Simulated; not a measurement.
# CdS (P6_3mc): V_Cd, q = +1

One charge state (+1) of a vacancy in CdS (P6_3mc), run in a cell of 72 host atoms with 1 Cd taken out.

Main program and level: unnamed code; plane-wave PAW DFT, r2SCAN; relaxation and single points of a defect supercell at fixed charge in a uniform background.

**1. Set-up**

The cell holds 71 atoms: 35 Cd and 36 S. Its edges and angles: a = 12.492 Å, b = 12.492 Å, c = 13.535 Å, α = 90.0°, β = 90.0°, γ = 120.0°. It derives from CdS (space group P6_3mc). Nearest the centre at fractional (0.444, 0.556, 0.500): S11 at 2.54 Å, S42 at 2.54 Å, S35 at 2.54 Å, S39 at 2.55 Å, Cd40 at 4.15 Å, Cd9 at 4.15 Å, Cd13 at 4.15 Å, Cd44 at 4.15 Å. The cell carries charge +1.

Structure file:

```xyz
71
Lattice="12.4917 0.0000 0.0000 -6.2458 10.8181 0.0000 0.0000 0.0000 13.5350" Properties=species:S:1:pos:R:3 pbc="T T T"
Cd    2.0819    1.2020    3.3845
Cd    0.0000    2.4040    0.0007
S     2.0819    1.2020    5.9344
S     0.0000    2.4040    2.5506
Cd    2.0819    1.2020   10.1520
Cd    0.0000    2.4040    6.7682
S     2.0819    1.2020   12.7019
S     0.0000    2.4040    9.3181
Cd    0.0000    4.8080    3.3845
Cd   -2.0819    6.0101    0.0007
S     0.0000    4.8080    5.9344
S    -2.0819    6.0101    2.5506
Cd    0.0000    4.8080   10.1520
Cd   -2.0819    6.0101    6.7682
S     0.0000    4.8080   12.7019
S    -2.0819    6.0101    9.3181
Cd   -2.0819    8.4141    3.3845
Cd   -4.1639    9.6161    0.0007
S    -2.0819    8.4141    5.9344
S    -4.1639    9.6161    2.5506
Cd   -2.0819    8.4141   10.1520
Cd   -4.1639    9.6161    6.7682
S    -2.0819    8.4141   12.7019
S    -4.1639    9.6161    9.3181
Cd    6.2458    1.2020    3.3845
Cd    4.1639    2.4040    0.0007
S     6.2458    1.2020    5.9344
S     4.1639    2.4040    2.5506
Cd    6.2458    1.2020   10.1520
Cd    4.1639    2.4040    6.7682
S     6.2458    1.2020   12.7019
S     4.1639    2.4040    9.3181
Cd    4.1639    4.8080    3.3845
Cd    2.0819    6.0101    0.0007
S     4.1639    4.8080    5.9344
S     2.0819    6.0101    2.5506
Cd    4.1639    4.8080   10.1520
S     4.1639    4.8080   12.7019
S     2.0819    6.0101    9.3181
Cd    2.0819    8.4141    3.3845
Cd    0.0000    9.6161    0.0007
S     2.0819    8.4141    5.9344
S     0.0000    9.6161    2.5506
Cd    2.0819    8.4141   10.1520
Cd    0.0000    9.6161    6.7682
S     2.0819    8.4141   12.7019
S     0.0000    9.6161    9.3181
Cd   10.4097    1.2020    3.3845
Cd    8.3278    2.4040    0.0007
S    10.4097    1.2020    5.9344
S     8.3278    2.4040    2.5506
Cd   10.4097    1.2020   10.1520
Cd    8.3278    2.4040    6.7682
S    10.4097    1.2020   12.7019
S     8.3278    2.4040    9.3181
Cd    8.3278    4.8080    3.3845
Cd    6.2458    6.0101    0.0007
S     8.3278    4.8080    5.9344
S     6.2458    6.0101    2.5506
Cd    8.3278    4.8080   10.1520
Cd    6.2458    6.0101    6.7682
S     8.3278    4.8080   12.7019
S     6.2458    6.0101    9.3181
Cd    6.2458    8.4141    3.3845
Cd    4.1639    9.6161    0.0007
S     6.2458    8.4141    5.9344
S     4.1639    9.6161    2.5506
Cd    6.2458    8.4141   10.1520
Cd    4.1639    9.6161    6.7682
S     6.2458    8.4141   12.7019
S     4.1639    9.6161    9.3181
```

Screening for the image-charge correction: ε∞ = (6.29, 6.29, 6.38), ε0 = (9.82, 9.82, 10.49), computed on the host (DFPT, PBEsol, on the r2SCAN cell), and a cell off the functional's own equilibrium shifts the ionic part.

The cell's shortest repeat is 12.5 Å.

Spin is on, and the cell's moment is fixed at 1 μB.

**2. Relaxation, r2SCAN**

Random displacements of about 0.05 Å break the site symmetry at the start, so that the relaxation can reach a distorted minimum if there is one. Forces are taken at one point at (¼, ¼, ¼). The cell holds 1 electron fewer than the neutral one, with a uniform background that keeps it neutral on the whole. The electron count is odd, so at least one spin is unpaired; this run locks the moment at 1 μB.

Input file qp1_M1.relax/input.yaml:

```yaml
crystal:
  lattice:
    - [4.16389211, -3.0e-08, 0.0]
    - [-2.08194603, 3.60603636, 0.0]
    - [0.0, 0.0, 6.76750658]
  atoms:
    - { symbol: Cd, position: [0.66666667, 0.33333333, 0.50010523] }
    - { symbol: Cd, position: [0.33333333, 0.66666667, 0.00010523] }
    - { symbol: S, position: [0.66666667, 0.33333333, 0.87689477] }
    - { symbol: S, position: [0.33333333, 0.66666667, 0.37689477] }
  supercell: [3, 3, 2]
  defects: [{ vacancy: 37 }]
total_charge: 1
basis:
  ecutwfc: 500
  xc_grid: 2
hamiltonian:
  xc: r2scan
  pseudopotentials: { kind: paw, paw: { folder: soft_1 } }
kpoints:
  mp_grid: { grid: [1, 1, 1], shift: [0.25, 0.25, 0.25] }
magnetization:
  spin_polarized: true
  initial_magnetization: 1
  spin_locking: { lock_magnetization: hard }
scf:
  occupations: { method: fixed }
  max_iter: 80
output:
  forces: true
  charged_corrections: { epsilon: [6.29, 6.29, 6.38], static_epsilon: [9.82, 9.82, 10.49] }
relax:
  f_tol: 0.02
  max_steps: 80
  random_displacement: { amplitude: 0.05, seed: 6032 }
checkpoint:
  write: "../qp1_M1.relax.run"
  compress: false
  write_wavefunctions: true
  write_every: 100000
```

The run is started by

```console
> dft run input.yaml --threads 6 --pin off --max-ram 37683MiB --backend cuda --events-out ev --progress --plain --runs-dir out
```

Numbers of over 12 decimals in the logs are rounded to 6 here.

The log of the run:

```text
[... repeated set-up lines and file paths are left out, and long positions are rounded to six places ...]
Warning: This run holds its total moment fixed (magnetization.spin_locking.lock_magnetization: hard) and mixes its density by anderson or broyden (scf.mixing.algorithm, typed or taken by auto). [...]
Engine: dft, x86_64-unknown-linux-gnu
Pseudopotentials: kind: paw
Pseudopotential: Cd, paw, valence charge 20, recommended cutoff 500 eV (meta_gga), soft_1/Cd.paw
Pseudopotential: S, paw, valence charge 6, recommended cutoff 500 eV (meta_gga), soft_1/S.paw
Functional definition: r2SCAN
  parameter k0 = 0.174
  parameter k1 = 0.065
  parameter a1 = 4.9479
  exchange = r2scan_x(k0 = k0, k1 = k1, a1 = a1)
  correlation = r2scan_c
device memory: the entry about to start is reckoned to put 13.5 GiB on a device that reports 38.4 GiB free
GPU FFT provider: cuFFT
GPU libraries: cuBLAS 13.8.2, cuFFT 12.4.0, cuSOLVER 12.3.4
Crystal: 71 atoms, lattice volume = 1829.072 Å³
Basis set: ecut = 500 eV, 46549 PW (Γ), exchange–correlation on 192×192×200 points (8 copies of the dense FFT grid, shifted against one another)
Bands: 550, of which v1, the nominal top of the filled ones, is band 458 counted from 1 (457 counted from 0)
Symmetry: 1 space group operations
k-points: 1
Non-local potential: Cd, projectors of the file, l = 0: 3, l = 1: 2, l = 2: 2, l = 3: 1
Non-local potential: S, projectors of the file, l = 0: 2, l = 1: 2, l = 2: 1
PAW form: soft (Blöchl's): semilocal exchange-correlation on the pseudo side does not see the compensation charge
PAW frozen core: Cd, regenerated for the run's functional (the file was generated under x = pbe(κ = 0.804, μ = 0.219515), c = pbe(β = 0.066725))
PAW frozen core: S, regenerated for the run's functional (the file was generated under x = pbe(κ = 0.804, μ = 0.219515), c = pbe(β = 0.066725))
PAW one-centre angular grid: Cd, 590 points (default); XC on 160 Gauss nodes
PAW one-centre angular grid: S, 302 points (default); XC on 160 Gauss nodes
Initial density: superposition of atomic densities (chi_scale 0.1, normalization cell, long waves kept (reshape's long-wave potential 0.17 eV rms))
Starting moments: Σ|m| = 1 μB on 71 of 71 sites
Initial wavefunctions: pseudopotential atomic-orbital guess
GPU buffer pool allocated for 921600 grid points (all kernels)
GPU transforms: local potential and band sums: pruned to the plane-wave sphere, on 96×96×100
Functional: x = r2scan, c = r2scan; τ floored in thin density (d = 2e-4 eV/Å³)
iter 1 solved again at ethr=2.10e-3 eV; its pass at ethr=3.10e-3 eV (dr2=1.92e1 eV) is discarded
SCF iter   1: F=—  HF=-322058.033987 eV  |F-HF|=—  |Δ(HF+E_count)|=         —  Δρ=1.76e-2 (↑1.67e-2 ↓1.76e-2)  dr2=1.92e1  dr2_τ=1.23e-1  dr2_m=6.36e-2  M=1.000 μB ∫|m|=1.061 μB  β_m=1.20  ethr=2.10e-3  ⟨swp⟩=1.0  Hψ=4380  notcnv=0  defer=174
preconditioner: auto → Resta (q_TF=auto, 2.431 Å⁻¹)  ε∞=4.2  [insulator: Δε(μ)=0.085 eV  Ē_g=12.265 eV  n_scr=442 (ndim 8)  ℏωp=21.9 eV  f_vac=0.086  ε∞_Penn≈4.2]
spin=Collinear: Resta preconditioning applied to the charge; magnetization (m = ρ↑ − ρ↓) channel mixes plain (no charge-response kernel on spin).
SCF iter   2: F=—  HF=-322056.761166 eV  |F-HF|=—  |Δ(HF+E_count)|=    1.27e0  Δρ=1.12e-2 (↑1.09e-2 ↓1.12e-2)  dr2=7.48e0  dr2_τ=1.35e-1  dr2_m=2.28e-2  M=1.000 μB ∫|m|=1.666 μB  β_m=1.20  ethr=2.10e-3  ⟨swp⟩=2.0  Hψ=1497  notcnv=0  defer=181  κ⁻¹=1.0e0(r=1)
SCF iter   3: F=—  HF=-322056.867222 eV  |F-HF|=—  |Δ(HF+E_count)|=   1.06e-1  Δρ=6.64e-3 (↑6.64e-3 ↓6.62e-3)  dr2=2.71e0  dr2_τ=3.75e-2  dr2_m=4.11e-3  M=1.000 μB ∫|m|=2.108 μB  β_m=1.20  ethr=8.18e-4  ⟨swp⟩=3.0  Hψ=1831  notcnv=0  defer=181  κ⁻¹=2.4e-1(r=2)
SCF iter   4: F=—  HF=-322057.235033 eV  |F-HF|=—  |Δ(HF+E_count)|=   3.68e-1  Δρ=4.41e-3 (↑3.06e-3 ↓4.41e-3)  dr2=1.19e0  dr2_τ=9.61e-3  dr2_m=4.86e-2  M=1.000 μB ∫|m|=2.343 μB  β_m=1.20  ethr=2.96e-4  ⟨swp⟩=2.5  Hψ=1532  notcnv=0  defer=181  κ⁻¹=9.0e-2(r=3)
SCF iter   5: F=—  HF=-322057.336147 eV  |F-HF|=—  |Δ(HF+E_count)|=   1.01e-1  Δρ=4.45e-3 (↑2.58e-3 ↓4.45e-3)  dr2=1.50e0  dr2_τ=6.42e-3  dr2_m=4.49e-2  M=1.000 μB ∫|m|=2.367 μB  β_m=1.20  ethr=1.30e-4  ⟨swp⟩=2.0  Hψ=1687  notcnv=0  defer=181  κ⁻¹=5.0e-3(r=4)
SCF iter   6: F=—  HF=-322057.334165 eV  |F-HF|=—  |Δ(HF+E_count)|=   1.98e-3  Δρ=4.06e-3 (↑2.54e-3 ↓4.06e-3)  dr2=1.27e0  dr2_τ=5.24e-3  dr2_m=3.23e-2  M=1.000 μB ∫|m|=2.381 μB  β_m=1.20  ethr=1.30e-4  ⟨swp⟩=1.0  Hψ=926  notcnv=0  defer=174  κ⁻¹=7.2e-4(r=5)
SCF iter   7: F=—  HF=-322057.439446 eV  |F-HF|=—  |Δ(HF+E_count)|=   1.05e-1  Δρ=4.90e-3 (↑3.06e-3 ↓4.90e-3)  dr2=3.11e0  dr2_τ=1.31e-2  dr2_m=6.48e-2  M=1.000 μB ∫|m|=1.872 μB  β_m=1.20  ethr=1.30e-4  ⟨swp⟩=4.0  Hψ=1971  notcnv=0  defer=181  κ⁻¹=9.6e-5(r=6)
SCF iter   8: F=—  HF=-322057.336727 eV  |F-HF|=—  |Δ(HF+E_count)|=   1.03e-1  Δρ=1.52e-3 (↑1.52e-3 ↓1.19e-3)  dr2=1.85e-1  dr2_τ=1.17e-3  dr2_m=9.42e-3  M=1.000 μB ∫|m|=2.193 μB  β_m=1.20  ethr=1.30e-4  ⟨swp⟩=2.5  Hψ=1500  notcnv=0  defer=181  κ⁻¹=7.9e-5(r=7)
SCF iter   9: F=—  HF=-322057.380171 eV  |F-HF|=—  |Δ(HF+E_count)|=   4.34e-2  Δρ=2.04e-3 (↑2.04e-3 ↓9.82e-4)  dr2=4.07e-1  dr2_τ=1.85e-3  dr2_m=1.49e-2  M=1.000 μB ∫|m|=2.709 μB  β_m=1.20  ethr=2.02e-5  ⟨swp⟩=3.0  Hψ=2281  notcnv=0  defer=181  κ⁻¹=5.8e-5(r=8)
SCF iter  10: F=—  HF=-322057.406664 eV  |F-HF|=—  |Δ(HF+E_count)|=   2.65e-2  Δρ=1.90e-3 (↑1.90e-3 ↓1.19e-3)  dr2=4.38e-1  dr2_τ=1.77e-3  dr2_m=1.27e-2  M=1.000 μB ∫|m|=2.850 μB  β_m=1.20  ethr=2.02e-5  ⟨swp⟩=2.5  Hψ=1794  notcnv=0  defer=181  κ⁻¹=7.1e-5(r=8)
SCF iter  11: F=—  HF=-322057.437157 eV  |F-HF|=—  |Δ(HF+E_count)|=   3.05e-2  Δρ=1.89e-3 (↑1.38e-3 ↓1.89e-3)  dr2=5.78e-1  dr2_τ=1.82e-3  dr2_m=9.17e-3  M=1.000 μB ∫|m|=3.110 μB  β_m=1.20  ethr=2.02e-5  ⟨swp⟩=3.5  Hψ=1848  notcnv=0  defer=181  κ⁻¹=3.3e-5(r=8)
SCF iter  12: F=—  HF=-322057.406780 eV  |F-HF|=—  |Δ(HF+E_count)|=   3.04e-2  Δρ=1.10e-3 (↑1.10e-3 ↓9.56e-4)  dr2=2.17e-1  dr2_τ=7.68e-4  dr2_m=3.19e-3  M=1.000 μB ∫|m|=2.945 μB  β_m=1.20  ethr=2.02e-5  ⟨swp⟩=2.5  Hψ=1814  notcnv=0  defer=181  κ⁻¹=3.4e-5(r=8)
SCF iter  13: F=—  HF=-322057.363996 eV  |F-HF|=—  |Δ(HF+E_count)|=   4.28e-2  Δρ=8.28e-4 (↑4.22e-4 ↓8.28e-4)  dr2=4.82e-2  dr2_τ=3.32e-4  dr2_m=3.28e-3  M=1.000 μB ∫|m|=2.951 μB  β_m=1.20  ethr=2.02e-5  ⟨swp⟩=3.0  Hψ=1683  notcnv=0  defer=181  κ⁻¹=4.4e-5(r=8)
SCF iter  14: F=—  HF=-322057.373144 eV  |F-HF|=—  |Δ(HF+E_count)|=   9.15e-3  Δρ=9.06e-4 (↑3.23e-4 ↓9.06e-4)  dr2=7.64e-2  dr2_τ=3.12e-4  dr2_m=2.52e-3  M=1.000 μB ∫|m|=3.038 μB  β_m=1.20  ethr=5.27e-6  ⟨swp⟩=2.5  Hψ=1817  notcnv=0  defer=181  κ⁻¹=4.3e-5(r=8)
[...]
SCF iter  11: F=—  HF=-322057.933675 eV  |F-HF|=—  |Δ(HF+E_count)|=   5.31e-7  Δρ=8.90e-6 (↑8.90e-6 ↓3.70e-6)  dr2=5.16e-6  dr2_τ=4.28e-8  dr2_m=3.87e-7  M=1.000 μB ∫|m|=2.838 μB  β_m=1.20  ethr=8.45e-10  ⟨swp⟩=3.0  Hψ=1561  notcnv=0  defer=174  κ⁻¹=2.5e-5(r=8)
SCF iter  12: F=—  HF=-322057.933675 eV  |F-HF|=—  |Δ(HF+E_count)|=   1.70e-7  Δρ=5.81e-6 (↑5.81e-6 ↓2.31e-6)  dr2=2.24e-6  dr2_τ=1.54e-8  dr2_m=1.27e-7  M=1.000 μB ∫|m|=2.838 μB  β_m=1.20  ethr=5.64e-10  ⟨swp⟩=2.0  Hψ=1526  notcnv=0  defer=174  κ⁻¹=4.3e-5(r=8)
SCF iter  13: F=—  HF=-322057.933675 eV  |F-HF|=—  |Δ(HF+E_count)|=   9.14e-9  Δρ=1.74e-6 (↑1.74e-6 ↓1.69e-6)  dr2=2.12e-7  dr2_τ=1.79e-9  dr2_m=9.64e-9  M=1.000 μB ∫|m|=2.838 μB  β_m=1.20  ethr=2.44e-10  ⟨swp⟩=3.0  Hψ=1529  notcnv=0  defer=174  κ⁻¹=5.2e-5(r=8)
SCF iter  14: F=—  HF=-322057.933675 eV  |F-HF|=—  |Δ(HF+E_count)|=   3.57e-8  Δρ=1.48e-6 (↑1.23e-6 ↓1.48e-6)  dr2=1.71e-7  dr2_τ=1.45e-9  dr2_m=8.56e-9  M=1.000 μB ∫|m|=2.838 μB  β_m=1.20  ethr=1.09e-11  ⟨swp⟩=4.0  Hψ=3291  notcnv=0  κ⁻¹=2.9e-5(r=8)
SCF iter  15: F=—  HF=-322057.933675 eV  |F-HF|=—  |Δ(HF+E_count)|=   1.18e-7  Δρ=9.25e-7 (↑8.62e-7 ↓9.25e-7)  dr2=5.16e-8  dr2_τ=8.88e-10  dr2_m=3.65e-9  M=1.000 μB ∫|m|=2.838 μB  β_m=1.20  ethr=1.09e-11  ⟨swp⟩=2.0  Hψ=2684  notcnv=0  κ⁻¹=1.2e-4(r=8)
SCF iter  16: F=-322057.933675 eV  HF=-322057.933675 eV  |F-HF|=2.79e-9  |Δ(HF+E_count)|=   4.77e-9  Δρ=6.35e-7 (↑6.35e-7 ↓6.18e-7)  dr2=2.08e-8  dr2_τ=3.48e-10  dr2_m=8.28e-10  M=1.000 μB ∫|m|=2.838 μB  ethr=5.64e-12  ⟨swp⟩=3.0  Hψ=2653  notcnv=0
SCF 7 converged in 16 iterations: F = -322057.933675 eV  dr2 = 2.08e-8
relax step   7: F+E_penalty+E_count = -322057.93367517 eV  Δ(F+E_penalty+E_count) = -6.705e-4 eV  max|allowed force component| = 6.793e-3 eV/Å  Δτ_max = 0.0231 Å  (16 SCF iters, accepted)
NSCF: frozen V_eff on 1 k-points
the band table was solved once a step of the walk had ended and its energy, with any forces and stress, was formed, with the checks that follow a solve (5495 applications of the Hamiltonian). They found nothing against the state; [...]
iter 1 solved again at ethr=2.33e-12 eV; its pass at ethr=3.10e-3 eV (dr2=2.13e-8 eV) is discarded
SCF iter   1: F=—  HF=-322057.933675 eV  |F-HF|=—  |Δ(HF+E_count)|=         —  Δρ=6.35e-7 (↑6.35e-7 ↓6.18e-7)  dr2=2.08e-8  dr2_τ=3.47e-10  dr2_m=8.35e-10  M=1.000 μB ∫|m|=2.838 μB  β_m=1.20  ethr=2.33e-12  ⟨swp⟩=2.0  Hψ=3969  notcnv=0
SCF iter   2: F=-322057.933675 eV  HF=-322057.933675 eV  |F-HF|=6.40e-9  |Δ(HF+E_count)|=   2.62e-9  Δρ=5.22e-7 (↑5.22e-7 ↓4.46e-7)  dr2=1.98e-8  dr2_τ=1.61e-10  dr2_m=2.75e-10  M=1.000 μB ∫|m|=2.838 μB  ethr=2.28e-12  ⟨swp⟩=3.0  Hψ=2539  notcnv=0
SCF 8 converged in 2 iterations: F = -322057.933675 eV  dr2 = 1.98e-8
NSCF: frozen V_eff on 1 k-points
the band table was solved once a step of the walk had ended and its energy, with any forces and stress, was formed, with the checks that follow a solve (4012 applications of the Hamiltonian). They found nothing against the state; [...]
SCF converged after 2 iterations
Stability not checked: this state was not tested for a lower state beside it, because the mixer in use, unlike msr1, does not test its closes by its own steps (another_mixer; see scf.mixing.algorithm and scf.lower_state_search)
Magnetization: 1.0000 μB (458.0000 up, 457.0000 down)
Absolute magnetization: 2.8438 μB (∫|ρ↑−ρ↓|, with the PAW one-centre terms)
Spin contamination: 0.9009 ħ² per cell (⟨S²⟩ above its minimum at these occupations)
Per-site moments (μB) at R_I (Å): [(0.000788031, 1.050150), (-0.000310349, 1.049569), (0.014343, 1.047651), [... 68 left out ...]
Free energy (F): -322057.933675 eV
Harris-Foulkes:  -322057.933675 eV  (|F-HF|=6.40e-9)
Internal energy: -322057.933675 eV  (E = F + TS)
E sigma→0 (E₀):  -322057.933675 eV
Fermi energy:    5.823335 (↑ 5.823335, ↓ 5.795710) eV
--- Per-component energies (eV) ---
  E_band       = -19152.478727
  E_kinetic    = 19176.679482
  E_local      = -145709.443379  (includes V_loc(G=0)·N_el)
  E_nonlocal   = 5486.225455
  E_hartree    = 66309.835391
  E_xc         = -8200.165115
  E_vxc        = -10755.701108  (∫ρ·V_xc dr)
  E_paw        = -166476.830495  (= ΣΔE_a)
  E_vpaw       = -20641.353104  (= ΣTr[D̂ρ^β])
  E_aug_tail   = 0.000333  (compensation charges beyond the density's cutoff)
  E_vtau       = 671.443740  (kinetic-family band-sum trace: ∫τ·v_τ [+ j·A + Jᵃ·Aᵃ] dr)
  E_ewald      = -92620.516980
  E_core_change = -23.718368  (= ΣΔE_core)
  E_smearing   = -0.000000  (= −TS)
  E_closure    = -0.000000  (closes the sum)
  E_deformation_potential = 12.259135  (in the stress; not in F)
  Σ components = -322057.933675   (vs F -322057.933675, Δ=0.00e0)
--- Forces (eV/Å), atoms counted from 1 ---
  atom   1  Cd    -0.00028782    -0.00273777    -0.00026852
  atom   2  Cd     0.00119549     0.00211467     0.00115500
  [... 6 atoms left out ...]
  atom   9  Cd     0.00146481    -0.00109566     0.00092040
  [... 1 atom left out ...]
  atom  11  S     -0.00079715     0.00046743    -0.00050446
  [... 1 atom left out ...]
  atom  13  Cd     0.00236558     0.00288514     0.00591752
  [... 19 atoms left out ...]
  atom  33  Cd    -0.00271659     0.00209062    -0.00023415
  [... 1 atom left out ...]
  atom  35  S      0.00280611    -0.00306700    -0.00610481
  [... 1 atom left out ...]
  atom  37  Cd     0.00028320    -0.00070491    -0.00181344
  [... 1 atom left out ...]
  atom  39  S     -0.00254716     0.00093129     0.00024018
  atom  40  Cd    -0.00000860    -0.00023126     0.00590678
  [... 1 atom left out ...]
  atom  42  S     -0.00278069     0.00487320    -0.00337188
  [... 1 atom left out ...]
  atom  44  Cd    -0.00004282    -0.00381369    -0.00119189
  [... 27 atoms left out ...]
  max |Σ_I F_I| component: 3.00e-2 eV/Å
--- Charged-cell corrections in eV (Makov–Payne, q = +1.000 e, ε = [9.820, 9.820, 10.490]) ---
  F (periodic)     = -322057.933675  (uncorrected; the corrections below are reported, never added to it)
  E_corr1          = +0.166944  (monopole, q²α_M/2ε̄L, of the cell on which ε is isotropic)
  F Makov-Payne    = -322057.766731  (F + E_corr1; no measured alignment; for a localised charge, not one spread in a band: unchecked)
  no potential alignment in this run, which stands beside a crystal: run the host's input off dft write-host-input, and read the two finished runs by dft place-levels (neither reads a slab, a wire or a sheet, whose cell leaves a vacuum)
--- Band table (eV) ---
  k-point 0 ↑: bands = ["-98.0335", "-98.0283", "-98.0095", "-98.0064", [... 542 left out ...] "13.5385", "13.5529", "13.5829", "13.5889"]
  k-point 0 ↓: bands = ["-98.0431", "-98.0383", "-98.0192", "-97.9972", [... 542 left out ...] "13.5423", "13.5612", "13.5932", "13.5952"]
--- Relaxed structure (7 steps of the walk, 7 accepted, 0 SCFs on fresh bases) ---
  F+E_penalty+E_count = -322057.93367517 eV   max|allowed force component| = 6.793e-3 eV/Å
  atoms:
    - { symbol: Cd, position: [0.221968, 0.110276, 0.249780] }
    - { symbol: Cd, position: [0.109996, 0.222479, 0.001219] }
    [... 6 atoms left out ...]
    - { symbol: Cd, position: [0.223376, 0.444210, 0.259634] }
    [... 1 atom left out ...]
    - { symbol: S, position: [0.236219, 0.453525, 0.444829] }
    [... 1 atom left out ...]
    - { symbol: Cd, position: [0.218142, 0.441444, 0.747460] }
    [... 19 atoms left out ...]
    - { symbol: Cd, position: [0.554054, 0.443397, 0.254449] }
    [... 1 atom left out ...]
    - { symbol: S, position: [0.553862, 0.446028, 0.440480] }
    [... 1 atom left out ...]
    - { symbol: Cd, position: [0.556741, 0.441623, 0.747377] }
    [... 1 atom left out ...]
    - { symbol: S, position: [0.443348, 0.554171, 0.695658] }
    - { symbol: Cd, position: [0.552974, 0.771605, 0.251795] }
    [... 1 atom left out ...]
    - { symbol: S, position: [0.554058, 0.777319, 0.438167] }
    [... 1 atom left out ...]
    - { symbol: Cd, position: [0.556260, 0.779321, 0.747886] }
    [... 27 atoms left out ...]
```

Wall time 54 s (1 × NVIDIA H100 80GB HBM3 with 6 threads of AMD EPYC 7R13 (Zen 3), shared host); peak memory 4.7 GiB.

The steps of the relaxation:

```tsv
step	energy less that of the first step (eV)	largest force component (eV/Å)
1	0.0000	0.6917
2	-0.4851	0.1719
3	-0.5380	0.0768
4	-0.5419	0.0511
5	-0.5431	0.0304
6	-0.5470	0.0181
7	-0.5476	0.0068
```

The atoms that moved most (Å, from the sites as typed, ahead of the random displacement, the mean shift of all atoms taken out):

```tsv
atom	dx	dy	dz	length
S11	0.122	0.103	0.083	0.180
Cd9	0.020	0.002	0.127	0.128
Cd6	0.017	0.094	-0.039	0.104
S39	-0.001	-0.010	0.094	0.095
Cd40	0.010	-0.062	0.020	0.066
Cd14	0.056	0.008	-0.021	0.060
Cd37	0.036	-0.026	-0.039	0.059
Cd33	-0.008	-0.006	0.056	0.057
```

The largest force component ends at 0.0068 eV/Å, within the tolerance of 0.02 eV/Å. The energy fell by 0.55 eV, counted from the randomly displaced start.

Neighbours of the ideal centre at the end:

```tsv
atom	distance (Å)
S11	2.374
S35	2.502
S42	2.541
S39	2.648
Cd9	4.038
Cd6	4.080
Cd40	4.093
Cd33	4.100
Cd14	4.112
Cd30	4.124
Cd61	4.125
Cd44	4.137
Cd69	4.145
Cd37	4.147
Cd45	4.147
Cd13	4.148
```

(Part 1 of 2 ends here.)

[Logs are printed without paths, hosts, clocks, repeated set-up lines and the standing remarks that a program may print on its own settings, such as how far it seeks lower states.]

[Hosts, paths, dates, database ids (printed as entryN), source tags and the programs' standing remarks are cut or masked in the printed files.]

[A defect's name tells the site on which it was built; relaxed atoms can leave that site.]

[For some hosts the program warned that the k-mesh of the response run may be too coarse for force constants and the static dielectric constant; such warnings are not shown here.]
